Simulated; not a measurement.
## The antisite P_Ga in GaP (F-43m) at charge 0

One charge state (0) of a antisite in GaP (F-43m), run in a cell of 54 host atoms with 1 Ga taken out and 1 P put in.

Method: plane-wave PAW DFT, r2SCAN and HSE06; relaxation and single points of a defect supercell.

### 1. The structure

The cell holds 54 atoms: 26 Ga and 28 P. Cell: a = 11.565 Å, b = 11.565 Å, c = 11.565 Å, α = 60.0°, β = 60.0°, γ = 60.0°. It derives from GaP (space group F-43m). Nearest the centre at fractional (0.667, 0.333, 0.667): P47 at 0.00 Å, P24 at 2.36 Å, P40 at 2.36 Å, P28 at 2.36 Å, P22 at 2.36 Å, Ga41 at 3.85 Å, Ga11 at 3.85 Å, Ga5 at 3.85 Å.

Structure file:

```xyz
54
Lattice="0.0000 8.1774 8.1774 8.1774 0.0000 8.1774 8.1774 8.1774 0.0000" Properties=species:S:1:pos:R:3 pbc="T T T"
Ga    0.0000    0.0000    0.0000
P     4.0887    4.0887    4.0887
Ga    2.7258    2.7258    0.0000
P     6.8145    6.8145    4.0887
Ga    5.4517    5.4517    0.0000
P     9.5404    9.5404    4.0887
Ga    2.7258    0.0000    2.7258
P     6.8145    4.0887    6.8145
Ga    5.4516    2.7258    2.7258
P     9.5403    6.8145    6.8145
Ga    8.1774    5.4517    2.7258
P    12.2662    9.5404    6.8145
Ga    5.4517    0.0000    5.4517
P     9.5404    4.0887    9.5404
Ga    8.1774    2.7258    5.4517
P    12.2662    6.8145    9.5404
Ga   10.9033    5.4517    5.4517
P    14.9920    9.5404    9.5404
Ga    0.0000    2.7258    2.7258
P     4.0887    6.8145    6.8145
Ga    2.7258    5.4516    2.7258
P     6.8145    9.5403    6.8145
Ga    5.4517    8.1774    2.7258
P     9.5404   12.2662    6.8145
Ga    2.7258    2.7258    5.4516
P     6.8145    6.8145    9.5403
Ga    5.4516    5.4516    5.4516
P     9.5403    9.5403    9.5403
Ga    8.1774    8.1774    5.4516
P    12.2662   12.2662    9.5403
Ga    5.4517    2.7258    8.1774
P     9.5404    6.8145   12.2662
Ga    8.1774    5.4516    8.1774
P    12.2662    9.5403   12.2662
Ga   10.9033    8.1774    8.1774
P    14.9920   12.2662   12.2662
Ga    0.0000    5.4517    5.4517
P     4.0887    9.5404    9.5404
Ga    2.7258    8.1774    5.4517
P     6.8145   12.2662    9.5404
Ga    5.4517   10.9033    5.4517
P     9.5404   14.9920    9.5404
Ga    2.7258    5.4517    8.1774
P     6.8145    9.5404   12.2662
Ga    5.4516    8.1774    8.1774
P     9.5403   12.2662   12.2662
P     8.1774   10.9033    8.1774
P    12.2662   14.9920   12.2662
Ga    5.4517    5.4517   10.9033
P     9.5404    9.5404   14.9920
Ga    8.1774    8.1774   10.9033
P    12.2662   12.2662   14.9920
Ga   10.9033   10.9033   10.9033
P    14.9920   14.9920   14.9920
```

The host's dielectric constants go in as inputs: 10.68 for the electrons alone, 12.72 with the ions, computed on the host (DFPT, PBEsol).

The cell's shortest repeat is 11.6 Å.

### 2. Relaxing the atoms, r2SCAN

Random displacements of about 0.05 Å break the site symmetry at the start, so that the relaxation can reach a distorted minimum if there is one. Forces are taken on a 2×2×2 shifted mesh.

The input, q0.relax/input.yaml:

```yaml
crystal:
  lattice:
    - [0.0, 2.7258125, 2.7258125]
    - [2.7258125, 0.0, 2.7258125]
    - [2.7258125, 2.7258125, 0.0]
  atoms:
    - { symbol: Ga, position: [0.0, 0.0, 0.0] }
    - { symbol: P, position: [0.75, 0.75, 0.75] }
  supercell: [3, 3, 3]
  defects: [{ substitution: { at: 46, symbol: P } }]
basis:
  ecutwfc: 500
  xc_grid: 2
hamiltonian:
  xc: r2scan
  pseudopotentials: { kind: paw, paw: { folder: soft_1 } }
kpoints:
  mp_grid: { grid: [2, 2, 2], shift: [0.5, 0.5, 0.5] }
scf:
  occupations: { method: fixed }
  max_iter: 80
output:
  forces: true
  charged_corrections:
    epsilon: 10.68
    static_epsilon: 12.72
    defect_position: [0.666667, 0.333333, 0.666667]
relax:
  f_tol: 0.02
  max_steps: 60
  random_displacement: { amplitude: 0.05, seed: 1227 }
checkpoint:
  write: "../q0.relax.run"
  compress: false
  write_wavefunctions: true
  write_every: 100000
```

Run with:

```console
$ dft run input.yaml --threads 32 --pin off --max-ram 84787MiB --backend cuda --events-out ev --progress --plain --runs-dir out --max-vram 78GiB
```

Numbers of over 12 decimals in the logs are rounded to 6 here.

What it wrote:

```text
[... repeated set-up lines and file paths are left out, and long positions are rounded to six places ...]
Engine: dft, aarch64-unknown-linux-gnu
Pseudopotentials: kind: paw
Pseudopotential: Ga, paw, valence charge 13, recommended cutoff 500 eV (meta_gga), soft_1/Ga.paw
Pseudopotential: P, paw, valence charge 5, recommended cutoff 500 eV (meta_gga), soft_1/P.paw
Functional definition: r2SCAN
  parameter k0 = 0.174
  parameter k1 = 0.065
  parameter a1 = 4.9479
  exchange = r2scan_x(k0 = k0, k1 = k1, a1 = a1)
  correlation = r2scan_c
[...]
Crystal: 54 atoms, lattice volume = 1093.658 Å³
Basis set: ecut = 500 eV, 27725 PW (Γ), exchange–correlation on 180×180×180 points (8 copies of the dense FFT grid, shifted against one another)
Bands: 293, of which v1, the nominal top of the filled ones, is band 239 counted from 1 (238 counted from 0)
Symmetry: 1 space group operations
k-points: 4 of 8 (time reversal used)
Non-local potential: Ga, projectors of the file, l = 0: 2, l = 1: 2, l = 2: 3, l = 3: 1
Non-local potential: P, projectors of the file, l = 0: 2, l = 1: 2, l = 2: 1
PAW form: soft (Blöchl's): semilocal exchange-correlation on the pseudo side does not see the compensation charge
PAW frozen core: Ga, regenerated for the run's functional (the file was generated under x = pbe(κ = 0.804, μ = 0.219515), c = pbe(β = 0.066725))
PAW frozen core: P, regenerated for the run's functional (the file was generated under x = pbe(κ = 0.804, μ = 0.219515), c = pbe(β = 0.066725))
PAW one-centre angular grid: Ga, 590 points (default); XC on 160 Gauss nodes
PAW one-centre angular grid: P, 302 points (default); XC on 160 Gauss nodes
Initial density: superposition of atomic densities (chi_scale 0.1, normalization cell, long waves kept (reshape's long-wave potential 0.11 eV rms))
Initial wavefunctions: pseudopotential atomic-orbital guess
[...]
Functional: x = r2scan, c = r2scan; τ floored in thin density (d = 2e-4 eV/Å³)
SCF iter   1: F=—  HF=-119829.032078 eV  |Δ(HF+E_count)|=         —  Δρ=4.94e-2  dr2=2.19e1  dr2_τ=4.57e-1  Hψ=3576
preconditioner: auto → Resta (q_TF=auto, 2.377 Å⁻¹)  ε∞=3.9  [insulator: Δε(μ)=0.197 eV  Ē_g=14.483 eV  n_scr=258 (ndim 8)  ℏωp=24.5 eV  f_vac=0.000  ε∞_Penn≈3.9]
SCF iter   2: F=—  HF=-119827.750295 eV  |Δ(HF+E_count)|=    1.28e0  Δρ=2.83e-2  dr2=5.95e0  dr2_τ=4.14e-2  Hψ=1539
[...]
SCF iter   8: F=-119828.095629 eV  HF=-119828.095633 eV  |Δ(HF+E_count)|=   3.47e-5  Δρ=2.12e-5  dr2=7.99e-6  dr2_τ=1.44e-7  Hψ=4268
SCF 1 converged in 8 iterations: F = -119828.095629 eV  dr2 = 7.99e-6
  greatest PAW one-centre occupation: 0.993 electrons in one spin orbital (limit 2), on the Ga atom at site 40 (counted from 0), in its partial waves of l = 2
relax step   1: F+E_penalty+E_count = -119828.09562901 eV  Δ(F+E_penalty+E_count) = +0.000e0 eV  max|allowed force component| = 1.185e0 eV/Å  Δτ_max = 0.0000 Å  (8 SCF iters, dr2 threshold 1.00e-5 eV, accepted)
[... the SCF cycles and remarks between the steps are left out from here to the last step ...]
relax step   2: F+E_penalty+E_count = -119828.84055450 eV  Δ(F+E_penalty+E_count) = -7.449e-1 eV  max|allowed force component| = 4.205e-1 eV/Å  Δτ_max = 0.0718 Å  (6 SCF iters, dr2 threshold 8.78e-5 eV, accepted)
relax step   3: F+E_penalty+E_count = -119828.87039481 eV  Δ(F+E_penalty+E_count) = -2.984e-2 eV  max|allowed force component| = 3.864e-1 eV/Å  Δτ_max = 0.2000 Å  (7 SCF iters, dr2 threshold 1.11e-5 eV, accepted)
relax step   4: F+E_penalty+E_count = -119828.92862016 eV  Δ(F+E_penalty+E_count) = -5.823e-2 eV  max|allowed force component| = 1.441e-1 eV/Å  Δτ_max = 0.1973 Å  (6 SCF iters, dr2 threshold 1.88e-5 eV, accepted)
relax step   5: F+E_penalty+E_count = -119828.93400286 eV  Δ(F+E_penalty+E_count) = -5.383e-3 eV  max|allowed force component| = 5.564e-2 eV/Å  Δτ_max = 0.0508 Å  (6 SCF iters, dr2 threshold 2.89e-6 eV, accepted)
relax step   6: F+E_penalty+E_count = -119828.93546702 eV  Δ(F+E_penalty+E_count) = -1.464e-3 eV  max|allowed force component| = 2.653e-2 eV/Å  Δτ_max = 0.0272 Å  (6 SCF iters, dr2 threshold 4.31e-7 eV, accepted)
relax step   7: F+E_penalty+E_count = -119828.93551055 eV  Δ(F+E_penalty+E_count) = -4.353e-5 eV  max|allowed force component| = 3.516e-2 eV/Å  Δτ_max = 0.0133 Å  (6 SCF iters, accepted)
[...]
SCF iter   1: F=—  HF=-119828.933204 eV  |Δ(HF+E_count)|=         —  Δρ=3.97e-4  dr2=1.44e-3  dr2_τ=8.06e-4  Hψ=3254
[...]
SCF iter   6: F=-119828.935703 eV  HF=-119828.935703 eV  |Δ(HF+E_count)|=   4.90e-8  Δρ=2.05e-6  dr2=4.93e-8  dr2_τ=9.47e-10  Hψ=4322
SCF 8 converged in 6 iterations: F = -119828.935703 eV  dr2 = 4.93e-8
[...]
relax step   8: F+E_penalty+E_count = -119828.93570329 eV  Δ(F+E_penalty+E_count) = -1.927e-4 eV  max|allowed force component| = 1.181e-2 eV/Å  Δτ_max = 0.0106 Å  (6 SCF iters, accepted)
[...]
NSCF: frozen V_eff on 4 k-points
the band table was solved once a step of the walk had ended and its energy, with any forces and stress, was formed, with the checks that follow a solve (5693 applications of the Hamiltonian). They found nothing against the state; [...]
[...]
iter 1 solved again at ethr=1.04e-11 eV; its pass at ethr=3.10e-3 eV (dr2=4.96e-8 eV) is discarded
SCF iter   1: F=—  HF=-119828.935703 eV  |Δ(HF+E_count)|=         —  Δρ=2.05e-6  dr2=4.93e-8  dr2_τ=9.48e-10  Hψ=3804
[...]
SCF iter   2: F=-119828.935703 eV  HF=-119828.935703 eV  |Δ(HF+E_count)|=   2.54e-8  Δρ=1.29e-6  dr2=2.03e-8  dr2_τ=2.19e-10  Hψ=3104
SCF 9 converged in 2 iterations: F = -119828.935703 eV  dr2 = 2.03e-8
[...]
NSCF: frozen V_eff on 4 k-points
the band table was solved once a step of the walk had ended and its energy, with any forces and stress, was formed, with the checks that follow a solve (4210 applications of the Hamiltonian). They found nothing against the state; [...]
SCF converged after 2 iterations
Free energy (F): -119828.935703 eV
Harris-Foulkes:  -119828.935703 eV  (|F-HF|=1.69e-8)
Internal energy: -119828.935703 eV  (E = F + TS)
E sigma→0 (E₀):  -119828.935703 eV
Fermi energy:    8.092712 eV
--- Per-component energies (eV) ---
  E_band       = -1769.434573
  E_kinetic    = 4816.356224
  E_local      = -44317.836260  (includes V_loc(G=0)·N_el)
  E_nonlocal   = -1469.894060
  E_hartree    = 26792.247811
  E_xc         = -3403.242191
  E_vxc        = -3330.306414  (∫ρ·V_xc dr)
  E_paw        = -68032.690251  (= ΣΔE_a)
  E_vpaw       = -11211.746407  (= ΣTr[D̂ρ^β])
  E_aug_tail   = 0.000792  (compensation charges beyond the density's cutoff)
  E_vtau       = 159.495954  (kinetic-family band-sum trace: ∫τ·v_τ [+ j·A + Jᵃ·Aᵃ] dr)
  E_ewald      = -34194.354487
  E_core_change = -19.523281  (= ΣΔE_core)
  E_smearing   = -0.000000  (= −TS)
  E_closure    = 0.000000  (closes the sum)
  Σ components = -119828.935703   (vs F -119828.935703, Δ=0.00e0)
--- Forces (eV/Å), atoms counted from 1 ---
  atom   1  Ga     0.00034064     0.00036805    -0.00051027
  atom   2  P     -0.00184723     0.00261955     0.00027978
  [... 2 atoms left out ...]
  atom   5  Ga    -0.00231555     0.00091317    -0.00095258
  [... 1 atom left out ...]
  [... 48 more lines of this table ...]
  max |Σ_I F_I| component: 4.42e-4 eV/Å
--- Band table (eV) ---
  k-point 0: bands = ["-8.2600", "-8.2497", "-8.2497", "-8.2484", "-8.2484", "-8.2464", "-8.2457", "-8.2397", "-8.2387", "-8.2387", [... rest cut ...]
  k-point 1: bands = ["-8.2632", "-8.2571", "-8.2539", "-8.2498", "-8.2495", "-8.2405", "-8.2388", "-8.2380", "-8.2368", "-8.2343", [... rest cut ...]
--- Relaxed structure (8 steps of the walk, 8 accepted, 0 SCFs on fresh bases) ---
  F+E_penalty+E_count = -119828.93570329 eV   max|allowed force component| = 1.181e-2 eV/Å
  atoms:
    - { symbol: Ga, position: [-0.000554, -0.000969, 0.000214] }
    - { symbol: P, position: [0.249906, 0.249876, 0.250781] }
    [... 2 atoms left out ...]
    - { symbol: Ga, position: [0.001144, -0.002418, 0.667001] }
    [... 1 atom left out ...]
  [... 48 more lines of this table ...]
```

It took 13 s on 1 × NVIDIA GB200 with 32 threads of Arm Neoverse V2, shared host; peak memory 2.9 GiB; 48 s of CPU time.

Step by step:

```tsv
step	energy less that of the first step (eV)	largest force component (eV/Å)
1	0.0000	1.1851
2	-0.7449	0.4205
3	-0.7748	0.3864
4	-0.8330	0.1441
5	-0.8384	0.0556
6	-0.8398	0.0265
7	-0.8399	0.0352
8	-0.8401	0.0118
```

The atoms that moved most (Å, from the sites as typed, ahead of the random displacement, the mean shift of all atoms taken out):

```tsv
atom	dx	dy	dz	length
P24	0.029	0.027	-0.071	0.081
P40	-0.070	0.026	0.029	0.080
P28	0.027	-0.065	0.028	0.076
P47	0.024	0.026	0.023	0.042
P22	0.020	0.021	0.020	0.036
Ga41	0.010	0.022	0.010	0.026
Ga45	0.010	0.011	0.021	0.025
Ga29	0.021	0.010	0.010	0.025
```

The largest force component ends at 0.0118 eV/Å, within the tolerance of 0.02 eV/Å. The energy fell by 0.84 eV, counted from the randomly displaced start.

Neighbours of P47 at the end:

```tsv
atom	distance (Å)
P22	2.367
P28	2.419
P24	2.420
P40	2.420
Ga43	3.819
Ga11	3.820
Ga53	3.823
Ga5	3.874
Ga41	3.874
Ga37	3.874
Ga35	3.875
Ga29	3.875
Ga45	3.876
Ga51	3.876
Ga25	3.876
Ga9	3.877
```

### 3. Levels and charges at this geometry

This run also reports how far each state near the gap is spread.

The input, q0.semi/input.yaml:

```yaml
crystal:
  checkpoint: "../q0.relax.run"
  host: checkpoint
basis:
  ecutwfc: 500
  xc_grid: 2
hamiltonian:
  xc: r2scan
  pseudopotentials: { kind: paw, paw: { folder: soft_1 } }
kpoints:
  mp_grid: { grid: [2, 2, 2], shift: [0.5, 0.5, 0.5] }
scf:
  occupations: { method: fixed }
  max_iter: 80
output:
  forces: true
  charged_corrections:
    epsilon: 10.68
    static_epsilon: 12.72
    defect_position: [0.666667, 0.333333, 0.666667]
  eigenvalues: true
  eigenstates: { localisation: true }
checkpoint:
  read: "../q0.relax.run"
  write: "../q0.semi.run"
  compress: false
  write_wavefunctions: false
  write_every: 100000
```

What it wrote:

```text
[...]
crystal.checkpoint: the structure is that of <dir>, a `relax` run, at its step 8: its result, under r2scan at a charge of 0 e; 54 atoms read, 0 with a starting moment; crystal.structure_sha256 for this input is
[...]
device memory: the entry about to start is reckoned to put 14.5 GiB on a device that reports 145.3 GiB free (of which the cap on the GPU budget leaves the run 78.0 GiB)
GPU FFT provider: cuFFT
GPU libraries: cuBLAS 13.8.1, cuFFT 12.4.0, cuSOLVER 12.3.2
GPU matrix products: emulated (plane waves: as basis.precision tells), large ones in fixed point in workspaces of 1.00 GiB
Crystal: 54 atoms, lattice volume = 1093.658 Å³
Basis set: ecut = 500 eV, 27725 PW (Γ), exchange–correlation on 180×180×180 points (8 copies of the dense FFT grid, shifted against one another)
Bands: 293, of which v1, the nominal top of the filled ones, is band 239 counted from 1 (238 counted from 0)
[... 1 set-up line as in the run before ...]
[...]
k-points: 4 of 8 (time reversal used)
[...]
Stability of the state it starts from, as read at its close in the unpolarized treatment: not read negative (Ritz values of 1 − χ₀K, real part plus size of imaginary part, from 1.0 to 2.0, by its mixing steps under no symmetry)
[...]
GPU buffer pool allocated for 729000 grid points (all kernels)
GPU transforms: local potential and band sums: pruned to the plane-wave sphere, on 90×90×90
[...]
SCF iter   1: F=—  HF=-119828.935703 eV  |Δ(HF+E_count)|=         —  Δρ=1.29e-6  dr2=2.02e-8  dr2_τ=2.19e-10  Hψ=2891
[...]
SCF iter   2: F=-119828.935703 eV  HF=-119828.935703 eV  |Δ(HF+E_count)|=   1.12e-8  Δρ=8.53e-7  dr2=9.60e-9  dr2_τ=9.27e-11  Hψ=2258
SCF 1 converged in 2 iterations: F = -119828.935703 eV  dr2 = 9.60e-9
[...]
SCF converged after 2 iterations
Free energy (F): -119828.935703 eV
[...]
Internal energy: -119828.935703 eV  (E = F + TS)
E sigma→0 (E₀):  -119828.935703 eV
Fermi energy:    8.092713 eV
[...]
--- Forces (eV/Å), atoms counted from 1 ---
  atom   1  Ga     0.00034090     0.00036972    -0.00051036
  atom   2  P     -0.00184606     0.00261659     0.00027892
  [... 4 atoms left out ...]
  [... 48 more lines of this table ...]
  max |Σ_I F_I| component: 4.37e-4 eV/Å
--- Band table (eV) ---
[...]
```

Wall time 2.8 s (1 × NVIDIA GB200 with 32 threads); peak memory 2.1 GiB; 27 s of CPU time.

From eigenstates.tsv, first k-point; energies on the run's zero. The participation number counts the atoms that a state is spread over, of 54; bands count from 0.

```tsv
spin	band	energy (eV)	occupation	participation	largest share on	share
both	233	5.922	2.00	43.5	P48	0.04
both	234	6.107	2.00	43.7	P44	0.03
both	235	6.107	2.00	43.7	P54	0.03
both	236	6.681	2.00	41.8	P42	0.03
both	237	6.681	2.00	41.8	P8	0.03
both	238	7.604	2.00	10.8	P47	0.15
both	239	8.732	0.00	19.3	P47	0.17
both	240	8.735	0.00	19.6	P47	0.16
both	241	8.755	0.00	16.4	P47	0.17
both	242	8.976	0.00	49.9	Ga21	0.03
both	243	9.151	0.00	43.4	P47	0.04
```

Under r2SCAN at the first k-point of a 2×2×2 shifted mesh, the highest filled state is spread over 11 of 54 atoms, and the lowest empty one, 1.13 eV above it, is spread over 19 of 54 atoms.

### 4. Levels and charges at this geometry, HSE06

Exact exchange opens the gap and lessens the self-interaction that spreads bound carriers; this run is a single point, since a relaxation would cost many times more. This run also reports how far each state near the gap is spread.

q0.hybm/input.yaml, as its differences from q0.semi/input.yaml of step 3:

```diff
@@ -4,6 +4,6 @@
 basis:
-  ecutwfc: 500
+  ecutwfc: 420
   xc_grid: 2
 hamiltonian:
-  xc: r2scan
+  xc: hse06
   pseudopotentials: { kind: paw, paw: { folder: soft_1 } }
@@ -23,4 +23,3 @@
 checkpoint:
-  read: "../q0.relax.run"
-  write: "../q0.semi.run"
+  write: "../q0.hybm.run"
   compress: false
```

What it wrote:

```text
[...]
davidson cushion auto → on  (no smearing: the cushion is to keep the highest requested band from converging to the state above it; pin scf.eigensolver.cushion to override)
[...]
Crystal: 54 atoms, lattice volume = 1093.658 Å³
Basis set: ecut = 420 eV, 21331 PW (Γ), exchange–correlation on 160×160×160 points (8 copies of the dense FFT grid, shifted against one another)
Bands: 293, of which v1, the nominal top of the filled ones, is band 239 counted from 1 (238 counted from 0)
[... 1 set-up line as in the run before ...]
[...]
k-points: 4 of 8 (time reversal used)
[...]
SCF iter   1: F=—  HF=-119540.889297 eV  |Δ(HF+E_count)|=         —  Δρ=4.43e-2  dr2=2.11e1  Hψ=3672
[...]
SCF iter   2: F=—  HF=-119539.553899 eV  |Δ(HF+E_count)|=    1.34e0  Δρ=2.49e-2  dr2=1.12e1  Hψ=3605
[...]
SCF iter   7: F=-119565.904668 eV  HF=-119565.904668 eV  |Δ(HF+E_count)|=   7.48e-8  Δρ=1.02e-6  dr2=2.76e-8  Hψ=4611
SCF 3 converged in 7 iterations: F = -119565.904668 eV  dr2 = 2.76e-8
[...]
hybrid outer 2: dexx = +3.237e-5 eV, tail = 6.68e-7 eV, Δε = 3.60e-3 eV (about 1.06e-4 eV left of the loop's levels), ΔF = 6.75e-3 eV/Å (tail 8.88e-4)
hybrid SCF converged: 2 outer / 15 inner (+10 warm-up), last move |dexx| = 3.24e-5 eV, tail = 6.68e-7 eV
Stability not checked: this state was not tested for a lower state beside it, because the functional holds exact exchange (a hybrid, or Hartree-Fock), whose exchange loop this test does not read (fock_operator; see scf.lower_state_search)
Free energy (F): -119565.904662 eV
[...]
Internal energy: -119565.904662 eV  (E = F + TS)
E sigma→0 (E₀):  -119565.904662 eV
Fermi energy:    8.014686 eV
[...]
--- Forces (eV/Å), atoms counted from 1 ---
  atom   1  Ga     0.00244565     0.00069376     0.00159300
  atom   2  P     -0.00288265     0.00861173    -0.00081919
  [... 4 atoms left out ...]
  [... 48 more lines of this table ...]
  max |Σ_I F_I| component: 2.09e-4 eV/Å
--- Band table (eV) ---
[...]
```

Elapsed: 26 s, on 1 × NVIDIA GB200 with 32 threads; peak memory 4.1 GiB; 1.9 min of CPU time.

In the SCF lines HF is the Harris–Foulkes energy and dr2 the Hartree energy of the density residual, in eV; the loop may stop once dr2 is under the threshold and the program's other checks hold. Hψ counts applications of the Hamiltonian.

Under HSE06 at a 2×2×2 shifted mesh the largest force component on this structure is 0.06 eV/Å.

Under HSE06 at the first k-point of a 2×2×2 shifted mesh, the highest filled state is spread over 11 of 54 atoms, and the lowest empty one, 1.44 eV above it, is spread over 20 of 54 atoms.

### 5. Outcome

- charge: 0
- total moment: none, the run has no spin polarisation
- energy gained in the first finished relaxation of this state as set up: 0.84 eV, from the randomly displaced start
- largest displacement from the ideal sites (r2SCAN): 0.08 Å
- neighbours of P47 (r2SCAN): P 2.37, P 2.42, P 2.42, P 2.42, Ga 3.82, Ga 3.82, Ga 3.82, Ga 3.87, Ga 3.87, Ga 3.87, Ga 3.87, Ga 3.87, Ga 3.88, Ga 3.88 Å
- move of P47 off its site: 0.04 Å
- highest filled state at the first k-point (r2SCAN, 2×2×2 shifted mesh): spread over 11 of 54 atoms
- lowest empty state at the first k-point (r2SCAN, 2×2×2 shifted mesh): 1.13 eV above it, spread over 19 of 54 atoms
- highest filled state at the first k-point (HSE06, 2×2×2 shifted mesh): spread over 11 of 54 atoms
- lowest empty state at the first k-point (HSE06, 2×2×2 shifted mesh): 1.44 eV above it, spread over 20 of 54 atoms

In words: At charge 0 the cell relaxes by 0.84 eV from its start (a figure that depends in part on that start) in its first finished relaxation; after the last one (r2SCAN) atoms stand up to 0.08 Å from the ideal sites; at the first k-point (r2SCAN, 2×2×2 shifted mesh) the highest filled state is spread over 11 of 54 atoms and the lowest empty one lies 1.13 eV above it. place-levels (HSE06) holds charge 0 at 0 μB, and puts (+1/0) at 1.40 eV and (0/−1) at 2.15 eV (no change of the lowest state) above the valence top, with a gap of 2.29 eV. The energy fell by 0.840 eV from the randomly displaced start; against the sites as typed, P24 ends farthest off, by 0.08 Å, once the mean shift is taken out. Keep in mind (r2SCAN results): r2SCAN makes the gap too small and tends to spread out bound carriers.

[Logs are printed without paths, hosts, clocks, repeated set-up lines and the standing remarks that a program may print on its own settings, such as how far it seeks lower states.]

[Hosts, paths, dates, database ids (printed as entryN), source tags and the programs' standing remarks are cut or masked in the printed files.]

[A defect's name tells the site on which it was built; relaxed atoms can leave that site.]

[For some hosts the program warned that the k-mesh of the response run may be too coarse for force constants and the static dielectric constant; such warnings are not shown here.]
